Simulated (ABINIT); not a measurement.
Cs2KYF6 (Fm-3m), treated twice.

```xyz
10
Lattice="0.0000 4.7225 4.7225 4.7225 0.0000 4.7225 4.7225 4.7225 0.0000" Properties=species:S:1:pos:R:3 pbc="T T T"
K     4.7225    4.7225    4.7225
Cs    2.3612    2.3612    2.3612
Cs    7.0837    7.0837    7.0837
Y     0.0000    0.0000    0.0000
F     2.1251    4.7225    4.7225
F     4.7225    2.1251    4.7225
F     7.3199    4.7225    4.7225
F     4.7225    7.3199    4.7225
F     4.7225    4.7225    2.1251
F     4.7225    4.7225    7.3199
```

The cell and positions come from the Crystallography Open Database and are kept as given unless a step says otherwise. Spin-orbit coupling is left out unless a run names it.

The first (ABINIT, G0W0 on PBEsol, norm-conserving files, 2×2×2 mesh, 235 bands, screening to 130.6 eV, Godby-Needs plasmon pole) moved the gap on the mesh from 6.59 eV to 9.65 eV.

Question: What gap does the second give (ABINIT, evGW on PBEsol, norm-conserving files, 2×2×2 mesh, 235 bands, screening to 130.6 eV, Godby-Needs plasmon pole, carried to self-consistency)?

10.97 eV, that is +1.33 eV from the first. Updating W too weakens the screening and widens the gap further.

The 2×2×2 mesh is coarse for this cell, which bears on the long-range parts of exchange and screening.

In the updated screening the q = 0 part is built from Kohn-Sham bands under a rigid shift, the other q from the quasiparticle levels.

Wall times in the study that this comes from, which may hold more runs than are used here (ABINIT, PBEsol, Cs2KYF6, 10 atoms, cutoff 36 Ha), on shared hosts:

| run | k-mesh | bands | screening cutoff | frequencies | hardware | runs | wall time |
| --- | --- | --- | --- | --- | --- | --- | --- |
| SCF | 4×4×4 | – | – | – | 4 MPI ranks of Arm Neoverse V1 | 1 | 2 min |
| states at fixed density | 2×2×2 | 257 | – | – | 3 MPI ranks of Arm Neoverse V1 | 1 | 5 min |
| screening | 2×2×2 | 235 | 4.8 Ha | plasmon pole | 4 MPI ranks of Arm Neoverse V1 | 1 | 4 min |
| G0W0 self-energy | 2×2×2 | 235 | 4.8 Ha | plasmon pole | 4 MPI ranks of Arm Neoverse V1 | 1 | 36 s |
| screening, one cycle | 2×2×2 | 235 | 4.8 Ha | plasmon pole | 4 MPI ranks of Arm Neoverse V1 | 8 | 58 s to 2.4 min each |
| evGW self-energy, one cycle | 2×2×2 | 235 | 4.8 Ha | plasmon pole | 4 MPI ranks of Arm Neoverse V1 | 4 | 13 min each |

Each time is that of one step. Some steps read the files of earlier runs, which need not all be listed here.

[Paths, hosts, dates, memory and timing lines, banners, echoed tables and standing remarks are left out of the program output.]

[Logs are printed without paths, hosts, clocks, repeated set-up lines and the standing remarks that a program may print on its own settings, such as how far it seeks lower states.]

[Runs of the session that timed out or met a known fault of the program may be left out.]

[Hosts, paths, dates, database ids (printed as entryN), source tags and the programs' standing remarks are cut or masked in the printed files.]

[G0W0 gaps are taken among the corrected bands and points alone; a level outside them can change the order at an edge.]

[Where the unnamed code stands beside ABINIT at settings called matched, ABINIT's density can come from a denser mesh and the files from another edition; pairs whose starting gaps differed by over 0.03 eV were left out, so agreement reads better than it is.]
